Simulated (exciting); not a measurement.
# BeF2: the F K edge from the Bethe–Salpeter equation

Aim: the F K absorption edge of BeF2 with the electron–hole interaction treated explicitly, and what each term of the kernel does.

Method: X-ray absorption, core-level Bethe-Salpeter equation, exchange and statically screened direct term, Tamm-Dancoff, all-electron LAPW+lo LDA, in exciting sodium.

Report form: the programs' logs are mostly left out.

## 1. Starting point

Symmetry: P3_121, No. 152, trigonal system. Conventional cell: a = 4.688 Å, b = 4.688 Å, c = 5.185 Å, α = 90.00°, β = 90.00°, γ = 120.00°. F has 2 Be at 1.53 Å nearest. Nearest to Be lie 4 F at 1.53 Å. Farther neighbours and most contacts between anions are not listed.

Coordinates:

```cif
data_structure
_symmetry_space_group_name_H-M 'P3_121'
_symmetry_Int_Tables_number 152
_cell_length_a 4.6880
_cell_length_b 4.6880
_cell_length_c 5.1850
_cell_angle_alpha 90.000
_cell_angle_beta 90.000
_cell_angle_gamma 120.000
_cell_volume 98.69
loop_
_atom_site_label
_atom_site_type_symbol
_atom_site_symmetry_multiplicity
_atom_site_Wyckoff_symbol
_atom_site_fract_x
_atom_site_fract_y
_atom_site_fract_z
_atom_site_occupancy
F1 F 6 c 0.58100 0.85000 0.12033 1
Be1 Be 3 a 0.53000 0.53000 0.00000 1
```

Differences between curves are given as r.m.s. difference over r.m.s. height.

## 2. Ground state

The species files are the program's own, with muffin-tin radii set in the input.

input.xml reads:

```
<input>
  <title>BeF2</title>
  <structure speciespath="." autormt="false" epslat="1.0e-5">
    <crystal>
      <basevect>8.8590360706 0.0000000000 0.0000000000</basevect>
      <basevect>-4.4295180353 7.6721502901 0.0000000000</basevect>
      <basevect>0.0000000000 0.0000000000 9.7982299544</basevect>
    </crystal>
    <species speciesfile="F.xml" rmt="1.401">
      <atom coord="0.5810000000 0.8500000000 0.1203333333"/>
      <atom coord="0.1500000000 0.7310000000 0.4536666667"/>
      <atom coord="0.2690000000 0.4190000000 0.7870000000"/>
      <atom coord="0.8500000000 0.5810000000 0.8796666667"/>
      <atom coord="0.7310000000 0.1500000000 0.5463333333"/>
      <atom coord="0.4190000000 0.2690000000 0.2130000000"/>
    </species>
    <species speciesfile="Be.xml" rmt="1.401">
      <atom coord="0.5300000000 0.5300000000 0.0000000000"/>
      <atom coord="0.0000000000 0.4700000000 0.6666666667"/>
      <atom coord="0.4700000000 0.0000000000 0.3333333333"/>
    </species>
  </structure>
  <groundstate do="fromscratch" xctype="LDA_PW" ngridk="4 4 3" rgkmax="6.5" gmaxvr="14" nempty="8" swidth="0.001" maxscl="100" epsengy="1e-5"/>
</input>
```

The run is started by

```
> OMP_NUM_THREADS=1 mpirun -n 4 exciting
```

The job ended after 3.5 min (4 MPI ranks of Intel Xeon at 2.50GHz (Skylake/Cascade Lake), shared host).

The mesh shows a gap of 8.26 eV. Core levels (Dirac, from the valence top):

| atom | level | energy (eV) |
| --- | --- | --- |
| F | 1s1/2 | -647.0 |
| Be | 1s1/2 | -93.8 |

## 3. A richer basis for the empty states

Each species file gets more local orbitals, built from u and its energy derivative at 0.15 Ha and u at 0.9 Ha.

input.xml is that of step 2.

SPECIES.xml, added lines reads:

```
<lo l="L">  <!-- L = 0, 1, 2 -->
  <wf matchingOrder="0" trialEnergy="0.1500" searchE="false"/>
  <wf matchingOrder="1" trialEnergy="0.1500" searchE="false"/>
  <wf matchingOrder="0" trialEnergy="0.9000" searchE="false"/>
</lo>
```

The run is started by

```
> OMP_NUM_THREADS=1 mpirun -n 4 exciting
```

Elapsed: 8.1 min, on 4 MPI ranks.

Against the first ground state the total energy moves by -41086 meV an atom and the gap by -8.26 eV. That is too much for a mere gain of freedom: a spurious state has entered, so the shipped basis is kept.

## 4. Screening, kernels and BSE for F atom 1

The absorber has 2 Be at 1.53 Å (bent, 145°, site symmetry 1).

Changes to input.xml since step 3:

```diff
@@ -22,3 +22,20 @@
   </structure>
-  <groundstate do="fromscratch" xctype="LDA_PW" ngridk="4 4 3" rgkmax="6.5" gmaxvr="14" nempty="8" swidth="0.001" maxscl="100" epsengy="1e-5"/>
+  <groundstate do="skip" xctype="LDA_PW" ngridk="4 4 3" rgkmax="6.5" gmaxvr="14" nempty="8" swidth="0.001" maxscl="100" epsengy="1e-5"/>
+  <xs xstype="BSE" ngridk="3 3 3" ngridq="3 3 3" vkloff="0.097 0.273 0.493" rgkmax="6.5" nempty="38" gqmax="3" lmaxapwwf="5" lmaxemat="2" broad="0.01654" tevout="true">
+    <energywindow intv="23.640 25.257" points="439"/>
+    <screening screentype="full" nempty="64"/>
+    <BSE xas="true" xasspecies="1" xasatom="1" xasedge="K" bsetype="singlet" nstlxas="1 34"/>
+    <qpointset>
+      <qpoint>0 0 0</qpoint>
+    </qpointset>
+    <plan>
+      <doonly task="xsgeneigvec"/>
+      <doonly task="writepmatxs"/>
+      <doonly task="scrgeneigvec"/>
+      <doonly task="scrwritepmat"/>
+      <doonly task="screen"/>
+      <doonly task="scrcoulint"/>
+      <doonly task="exccoulint"/>
+    </plan>
+  </xs>
 </input>
```

input.xml for the last start (plan only) reads:

```
  <plan>
    <doonly task="bse"/>
  </plan>
```

The run is started by

```
> OMP_NUM_THREADS=1 mpirun -n 4 exciting
> OMP_NUM_THREADS=4 exciting
```

Wall time 24 min (4 MPI ranks).

Wall time by task: xsgeneigvec 36 s, writepmatxs 16 s, scrgeneigvec 39 s, scrwritepmat 15 s, screen 5.8 min, scrcoulint 6.3 min, exccoulint 9.4 min, bse 11 s.

The F K spectrum of F atom 1 (energy from the Kohn–Sham onset, core level to the lowest empty state found on the meshes used, 655.28 eV; the ground-state mesh sets it, and the shifted mesh has its lowest transition 0.39 eV above it; Im ε scaled to the maximum of the singlet run; cut below the end of the band set):

| E (eV) | isotropic | ε ⊥ c | ε ∥ c |
| --- | --- | --- | --- |
| -5.5 | 0.02 | 0.02 | 0.02 |
| -5.0 | 0.03 | 0.03 | 0.03 |
| -4.5 | 0.03 | 0.03 | 0.03 |
| -4.0 | 0.04 | 0.04 | 0.04 |
| -3.5 | 0.05 | 0.05 | 0.05 |
| -3.0 | 0.08 | 0.08 | 0.08 |
| -2.5 | 0.12 | 0.12 | 0.12 |
| -2.0 | 0.20 | 0.20 | 0.20 |
| -1.5 | 0.45 | 0.45 | 0.45 |
| -1.0 | 0.97 | 0.98 | 0.93 |
| -0.5 | 0.90 | 0.88 | 0.94 |
| 0.0 | 0.81 | 0.79 | 0.84 |
| 0.5 | 0.67 | 0.69 | 0.63 |
| 1.0 | 0.67 | 0.67 | 0.65 |
| 1.5 | 0.75 | 0.73 | 0.78 |
| 2.0 | 0.87 | 0.86 | 0.90 |
| 2.5 | 0.92 | 0.91 | 0.93 |
| 3.0 | 0.83 | 0.84 | 0.81 |
| 3.5 | 0.76 | 0.76 | 0.76 |
| 4.0 | 0.64 | 0.63 | 0.68 |
| 4.5 | 0.45 | 0.45 | 0.46 |
| 5.0 | 0.36 | 0.38 | 0.33 |
| 5.5 | 0.32 | 0.35 | 0.27 |
| 6.0 | 0.28 | 0.31 | 0.23 |
| 6.5 | 0.25 | 0.26 | 0.22 |
| 7.0 | 0.22 | 0.22 | 0.23 |
| 7.5 | 0.21 | 0.21 | 0.22 |
| 8.0 | 0.22 | 0.21 | 0.23 |
| 8.5 | 0.23 | 0.20 | 0.27 |
| 9.0 | 0.22 | 0.20 | 0.27 |
| 9.5 | 0.21 | 0.18 | 0.26 |
| 10.0 | 0.18 | 0.15 | 0.24 |
| 10.5 | 0.16 | 0.13 | 0.22 |
| 11.0 | 0.14 | 0.12 | 0.18 |
| 11.5 | 0.14 | 0.14 | 0.14 |
| 12.0 | 0.17 | 0.19 | 0.12 |
| 12.5 | 0.19 | 0.23 | 0.11 |
| 13.0 | 0.17 | 0.20 | 0.10 |
| 13.5 | 0.14 | 0.16 | 0.10 |
| 14.0 | 0.12 | 0.13 | 0.09 |
| 14.5 | 0.10 | 0.12 | 0.07 |
| 15.0 | 0.10 | 0.12 | 0.06 |
| 15.5 | 0.11 | 0.13 | 0.06 |
| 16.0 | 0.11 | 0.14 | 0.06 |
| 16.5 | 0.11 | 0.13 | 0.07 |
| 17.0 | 0.10 | 0.11 | 0.06 |
| 17.5 | 0.08 | 0.09 | 0.07 |
| 18.0 | 0.07 | 0.08 | 0.06 |

Maxima (height): -0.9 eV (1.00), 2.3 eV (0.92), 8.6 eV (0.23) and 12.5 eV (0.19).

The Hamiltonian has 1836 rows. The lowest groups of eigenvalues and the brightest ones, on the scale above (the program counts from the shifted mesh's onset, 0.39 eV higher). Core spinors bring spin-forbidden partners, so dark means forbidden by spin or by symmetry, and the shifted mesh splits states that symmetry would keep together:

| energy (eV) | states within 10 meV | relative strength |
| --- | --- | --- |
| -2.453 | 2 | 0.021 |
| -1.065 | 1 | dark |
| -1.052 | 1 | 0.82 |
| -1.033 | 1 | dark |
| -1.018 | 1 | 1.00 |
| -0.796 | 2 | 0.67 |
| -0.552 | 2 | 0.48 |
| -0.206 | 2 | 0.32 |
| 0.101 | 2 | 0.59 |
| 2.584 | 2 | 0.36 |

## 5. Independent particles

Changes to input.xml since step 4:

```diff
@@ -26,3 +26,3 @@
     <screening screentype="full" nempty="64"/>
-    <BSE xas="true" xasspecies="1" xasatom="1" xasedge="K" bsetype="singlet" nstlxas="1 34"/>
+    <BSE xas="true" xasspecies="1" xasatom="1" xasedge="K" bsetype="IP" nstlxas="1 34"/>
     <qpointset>
@@ -31,9 +31,3 @@
     <plan>
-      <doonly task="xsgeneigvec"/>
-      <doonly task="writepmatxs"/>
-      <doonly task="scrgeneigvec"/>
-      <doonly task="scrwritepmat"/>
-      <doonly task="screen"/>
-      <doonly task="scrcoulint"/>
-      <doonly task="exccoulint"/>
+      <doonly task="bse"/>
     </plan>
```

The run is started by

```
> OMP_NUM_THREADS=4 exciting
```

Elapsed: 3 s, on 4 threads.

Maxima (height): 8.2 eV (0.66), 10.9 eV (0.59), 11.9 eV (0.61), 13.8 eV (0.42) and 15.6 eV (0.36). Against the singlet run the r.m.s. difference is 96 %. Moving the earlier curve by +8.0 eV leaves 39 %. The highest maximum lies at 8.2 eV (0.66), against -0.9 eV (1.00).

## 6. Exchange alone

Changes to input.xml since step 5:

```diff
@@ -26,3 +26,3 @@
     <screening screentype="full" nempty="64"/>
-    <BSE xas="true" xasspecies="1" xasatom="1" xasedge="K" bsetype="IP" nstlxas="1 34"/>
+    <BSE xas="true" xasspecies="1" xasatom="1" xasedge="K" bsetype="RPA" nstlxas="1 34"/>
     <qpointset>
```

The run is started by

```
> OMP_NUM_THREADS=4 exciting
```

Elapsed: 12 s, on 4 threads.

Maxima (height): 8.3 eV (0.65), 10.9 eV (0.59), 12.0 eV (0.62), 13.8 eV (0.43) and 15.6 eV (0.37). Against the independent-particle run the r.m.s. difference is 2 %.

## 7. Direct term alone

Changes to input.xml since step 6:

```diff
@@ -26,3 +26,3 @@
     <screening screentype="full" nempty="64"/>
-    <BSE xas="true" xasspecies="1" xasatom="1" xasedge="K" bsetype="RPA" nstlxas="1 34"/>
+    <BSE xas="true" xasspecies="1" xasatom="1" xasedge="K" bsetype="triplet" nstlxas="1 34"/>
     <qpointset>
```

The run is started by

```
> OMP_NUM_THREADS=4 exciting
```

The job ended after 10 s (4 threads).

Maxima (height): -0.9 eV (1.03), 2.2 eV (0.94), 8.6 eV (0.22) and 12.5 eV (0.19). Against the singlet run the r.m.s. difference is 3 %.

## 8. Broadening

Changed against the first singlet run: half width (eV) from 0.45 to 0.11.

Changes to input.xml since step 7:

```diff
@@ -23,6 +23,6 @@
   <groundstate do="skip" xctype="LDA_PW" ngridk="4 4 3" rgkmax="6.5" gmaxvr="14" nempty="8" swidth="0.001" maxscl="100" epsengy="1e-5"/>
-  <xs xstype="BSE" ngridk="3 3 3" ngridq="3 3 3" vkloff="0.097 0.273 0.493" rgkmax="6.5" nempty="38" gqmax="3" lmaxapwwf="5" lmaxemat="2" broad="0.01654" tevout="true">
-    <energywindow intv="23.640 25.257" points="439"/>
+  <xs xstype="BSE" ngridk="3 3 3" ngridq="3 3 3" vkloff="0.097 0.273 0.493" rgkmax="6.5" nempty="38" gqmax="3" lmaxapwwf="5" lmaxemat="2" broad="0.00404" tevout="true">
+    <energywindow intv="23.640 25.257" points="1199"/>
     <screening screentype="full" nempty="64"/>
-    <BSE xas="true" xasspecies="1" xasatom="1" xasedge="K" bsetype="triplet" nstlxas="1 34"/>
+    <BSE xas="true" xasspecies="1" xasatom="1" xasedge="K" bsetype="singlet" nstlxas="1 34"/>
     <qpointset>
```

The run is started by

```
> OMP_NUM_THREADS=4 exciting
```

The job ended after 12 s (4 threads).

The spectrum differs from the singlet run by 34 % r.m.s. The highest maximum lies at -1.0 eV (2.47), against -0.9 eV (1.00). Only the width of each line changes; the area stays. A table step wider than the lines misses their tops.

| E (eV) | first run | this run |
| --- | --- | --- |
| -5.0 | 0.03 | 0.01 |
| -4.0 | 0.04 | 0.01 |
| -3.0 | 0.08 | 0.02 |
| -2.0 | 0.20 | 0.06 |
| -1.0 | 0.97 | 2.31 |
| 0.0 | 0.81 | 1.04 |
| 1.0 | 0.67 | 0.52 |
| 2.0 | 0.87 | 1.00 |
| 3.0 | 0.83 | 0.86 |
| 4.0 | 0.64 | 0.76 |
| 5.0 | 0.36 | 0.32 |
| 6.0 | 0.28 | 0.28 |
| 7.0 | 0.22 | 0.20 |
| 8.0 | 0.22 | 0.23 |
| 9.0 | 0.22 | 0.22 |
| 10.0 | 0.18 | 0.18 |
| 11.0 | 0.14 | 0.11 |
| 12.0 | 0.17 | 0.19 |
| 13.0 | 0.17 | 0.16 |
| 14.0 | 0.12 | 0.11 |
| 15.0 | 0.10 | 0.08 |
| 16.0 | 0.11 | 0.11 |
| 17.0 | 0.10 | 0.09 |
| 18.0 | 0.07 | 0.06 |

## 9. Local-field cutoff

Changed against the first singlet run: cutoff of the screened term (bohr⁻¹) from 3 to 4.

Changes to input.xml since step 8:

```diff
@@ -23,4 +23,4 @@
   <groundstate do="skip" xctype="LDA_PW" ngridk="4 4 3" rgkmax="6.5" gmaxvr="14" nempty="8" swidth="0.001" maxscl="100" epsengy="1e-5"/>
-  <xs xstype="BSE" ngridk="3 3 3" ngridq="3 3 3" vkloff="0.097 0.273 0.493" rgkmax="6.5" nempty="38" gqmax="3" lmaxapwwf="5" lmaxemat="2" broad="0.00404" tevout="true">
-    <energywindow intv="23.640 25.257" points="1199"/>
+  <xs xstype="BSE" ngridk="3 3 3" ngridq="3 3 3" vkloff="0.097 0.273 0.493" rgkmax="6.5" nempty="38" gqmax="4" lmaxapwwf="5" lmaxemat="2" broad="0.01654" tevout="true">
+    <energywindow intv="23.640 25.257" points="439"/>
     <screening screentype="full" nempty="64"/>
@@ -31,3 +31,5 @@
     <plan>
-      <doonly task="bse"/>
+      <doonly task="xsgeneigvec"/>
+      <doonly task="screen"/>
+      <doonly task="scrcoulint"/>
     </plan>
```

input.xml for the exchange start (cutoff and plan only) reads:

```
  gqmax="3"
  <plan>
    <doonly task="exccoulint"/>
  </plan>
```

input.xml for the last start (plan only) reads:

```
  <plan>
    <doonly task="bse"/>
  </plan>
```

The run is started by

```
> OMP_NUM_THREADS=1 mpirun -n 4 exciting
> OMP_NUM_THREADS=1 mpirun -n 4 exciting
> OMP_NUM_THREADS=4 exciting
```

It took 40 min on 4 MPI ranks.

Against the singlet run the r.m.s. difference is 13 %. The highest maximum lies at -1.0 eV (1.13), against -0.9 eV (1.00). The first bright state moves from -1.05 to -1.11 eV. The kernels miss the short-range part of the Coulomb interaction, its components above their cutoff.

| E (eV) | first run | this run |
| --- | --- | --- |
| -5.0 | 0.03 | 0.03 |
| -4.0 | 0.04 | 0.05 |
| -3.0 | 0.08 | 0.09 |
| -2.0 | 0.20 | 0.25 |
| -1.0 | 0.97 | 1.13 |
| 0.0 | 0.81 | 0.84 |
| 1.0 | 0.67 | 0.75 |
| 2.0 | 0.87 | 0.99 |
| 3.0 | 0.83 | 0.74 |
| 4.0 | 0.64 | 0.51 |
| 5.0 | 0.36 | 0.31 |
| 6.0 | 0.28 | 0.25 |
| 7.0 | 0.22 | 0.20 |
| 8.0 | 0.22 | 0.20 |
| 9.0 | 0.22 | 0.21 |
| 10.0 | 0.18 | 0.17 |
| 11.0 | 0.14 | 0.13 |
| 12.0 | 0.17 | 0.16 |
| 13.0 | 0.17 | 0.16 |
| 14.0 | 0.12 | 0.11 |
| 15.0 | 0.10 | 0.09 |
| 16.0 | 0.11 | 0.10 |
| 17.0 | 0.10 | 0.09 |
| 18.0 | 0.07 | 0.07 |

## 10. Coarser mesh

Changed against the first singlet run: k mesh from 3×3×3 to 2×2×2.

Changes to input.xml since step 9:

```diff
@@ -23,3 +23,3 @@
   <groundstate do="skip" xctype="LDA_PW" ngridk="4 4 3" rgkmax="6.5" gmaxvr="14" nempty="8" swidth="0.001" maxscl="100" epsengy="1e-5"/>
-  <xs xstype="BSE" ngridk="3 3 3" ngridq="3 3 3" vkloff="0.097 0.273 0.493" rgkmax="6.5" nempty="38" gqmax="4" lmaxapwwf="5" lmaxemat="2" broad="0.01654" tevout="true">
+  <xs xstype="BSE" ngridk="2 2 2" ngridq="2 2 2" vkloff="0.097 0.273 0.493" rgkmax="6.5" nempty="38" gqmax="3" lmaxapwwf="5" lmaxemat="2" broad="0.01654" tevout="true">
     <energywindow intv="23.640 25.257" points="439"/>
@@ -32,4 +32,8 @@
       <doonly task="xsgeneigvec"/>
+      <doonly task="writepmatxs"/>
+      <doonly task="scrgeneigvec"/>
+      <doonly task="scrwritepmat"/>
       <doonly task="screen"/>
       <doonly task="scrcoulint"/>
+      <doonly task="exccoulint"/>
     </plan>
```

input.xml for the last start (plan only) reads:

```
  <plan>
    <doonly task="bse"/>
  </plan>
```

The run is started by

```
> OMP_NUM_THREADS=1 mpirun -n 4 exciting
> OMP_NUM_THREADS=4 exciting
```

Elapsed: 5.9 min, on 4 MPI ranks.

These settings are cheaper. Against the singlet run the r.m.s. difference is 7 %. The highest maximum lies at 2.7 eV (0.91), against -0.9 eV (1.00). The first bright state moves from -1.05 to -1.18 eV. The lowest bare transition of this run lies at 0.83 eV, against 0.39. A coarse mesh samples few band energies, and it inflates the long-range part of the attraction.

| E (eV) | first run | this run |
| --- | --- | --- |
| -5.0 | 0.03 | 0.03 |
| -4.0 | 0.04 | 0.04 |
| -3.0 | 0.08 | 0.08 |
| -2.0 | 0.20 | 0.20 |
| -1.0 | 0.97 | 0.84 |
| 0.0 | 0.81 | 0.75 |
| 1.0 | 0.67 | 0.77 |
| 2.0 | 0.87 | 0.81 |
| 3.0 | 0.83 | 0.88 |
| 4.0 | 0.64 | 0.61 |
| 5.0 | 0.36 | 0.39 |
| 6.0 | 0.28 | 0.29 |
| 7.0 | 0.22 | 0.21 |
| 8.0 | 0.22 | 0.23 |
| 9.0 | 0.22 | 0.23 |
| 10.0 | 0.18 | 0.18 |
| 11.0 | 0.14 | 0.16 |
| 12.0 | 0.17 | 0.18 |
| 13.0 | 0.17 | 0.16 |
| 14.0 | 0.12 | 0.12 |
| 15.0 | 0.10 | 0.10 |
| 16.0 | 0.11 | 0.12 |
| 17.0 | 0.10 | 0.10 |
| 18.0 | 0.07 | 0.07 |

## 11. The levels of theory side by side

| level | curve passes 0.15 (eV) | highest maximum (eV) | its height |
| --- | --- | --- | --- |
| IP | 2.3 | 8.2 | 0.66 |
| RPA | 2.3 | 8.3 | 0.65 |
| direct only | -2.3 | -0.9 | 1.03 |
| singlet | -2.2 | -0.9 | 1.00 |

| E (eV) | IP | RPA | direct only | singlet |
| --- | --- | --- | --- | --- |
| -5.0 | 0.01 | 0.01 | 0.03 | 0.03 |
| -4.0 | 0.01 | 0.01 | 0.04 | 0.04 |
| -3.0 | 0.01 | 0.01 | 0.08 | 0.08 |
| -2.0 | 0.01 | 0.01 | 0.21 | 0.20 |
| -1.0 | 0.02 | 0.02 | 1.01 | 0.97 |
| 0.0 | 0.03 | 0.03 | 0.82 | 0.81 |
| 1.0 | 0.06 | 0.06 | 0.68 | 0.67 |
| 2.0 | 0.12 | 0.12 | 0.90 | 0.87 |
| 3.0 | 0.20 | 0.20 | 0.81 | 0.83 |
| 4.0 | 0.33 | 0.32 | 0.61 | 0.64 |
| 5.0 | 0.34 | 0.33 | 0.35 | 0.36 |
| 6.0 | 0.41 | 0.40 | 0.28 | 0.28 |
| 7.0 | 0.51 | 0.50 | 0.22 | 0.22 |
| 8.0 | 0.66 | 0.65 | 0.21 | 0.22 |
| 9.0 | 0.56 | 0.56 | 0.22 | 0.22 |
| 10.0 | 0.56 | 0.55 | 0.18 | 0.18 |
| 11.0 | 0.59 | 0.59 | 0.14 | 0.14 |
| 12.0 | 0.60 | 0.61 | 0.17 | 0.17 |
| 13.0 | 0.37 | 0.38 | 0.17 | 0.17 |
| 14.0 | 0.41 | 0.42 | 0.12 | 0.12 |
| 15.0 | 0.36 | 0.36 | 0.10 | 0.10 |
| 16.0 | 0.33 | 0.33 | 0.11 | 0.11 |
| 17.0 | 0.21 | 0.22 | 0.09 | 0.10 |
| 18.0 | 0.19 | 0.20 | 0.07 | 0.07 |

## 12. Outcome

```json
{
 "absorber and edge": "F K, atom 1",
 "surroundings": "2 Be at 1.53 Å (bent, 145°, site symmetry 1)",
 "first bright state": "-1.05 eV from the Kohn–Sham onset, on this mesh",
 "highest maximum": "-0.9 eV",
 "cost of the BSE run": "24 min on 4 MPI ranks of Intel Xeon at 2.50GHz (Skylake/Cascade Lake), shared host; the last task ran on as many threads"
}
```

In words: Is a core exciton bound? Yes on this mesh: the first bright state (over 5 % of the brightest) lies at -1.05 eV from the Kohn–Sham onset and at -1.44 eV from the lowest bare transition of its own mesh; weaker or dark states reach down to -2.45 eV. Changing the half width (eV) from 0.45 to 0.11 alters the spectrum by 34 % r.m.s. Changing the cutoff of the screened term (bohr⁻¹) from 3 to 4 alters the spectrum by 13 % r.m.s. Exchange alone changes the independent-particle spectrum by 1.9 % r.m.s. Leaving exchange out of the full kernel changes the spectrum by 3 % r.m.s. A mesh of 27 points doesn't converge binding energies, and fine structure above the first lines is partly noise of the mesh. Exchange and the short-range direct term aren't converged in the kernel cutoff. The zero comes from the unshifted 4×4×3 ground-state mesh; it is exact only where the band minimum lies on that mesh. The Kohn–Sham onset, 655 eV, is no photon energy: the scale needs a rigid shift. Bands and screening come from semilocal DFT, whose small gap overscreens. Vibrations and energy-dependent lifetimes are left out. The structure is a published determination, not relaxed.

[Logs are printed without paths, hosts, clocks, repeated set-up lines and the standing remarks that a program may print on its own settings, such as how far it seeks lower states.]

[Hosts, paths, dates, database ids (printed as entryN), source tags and the programs' standing remarks are cut or masked in the printed files.]
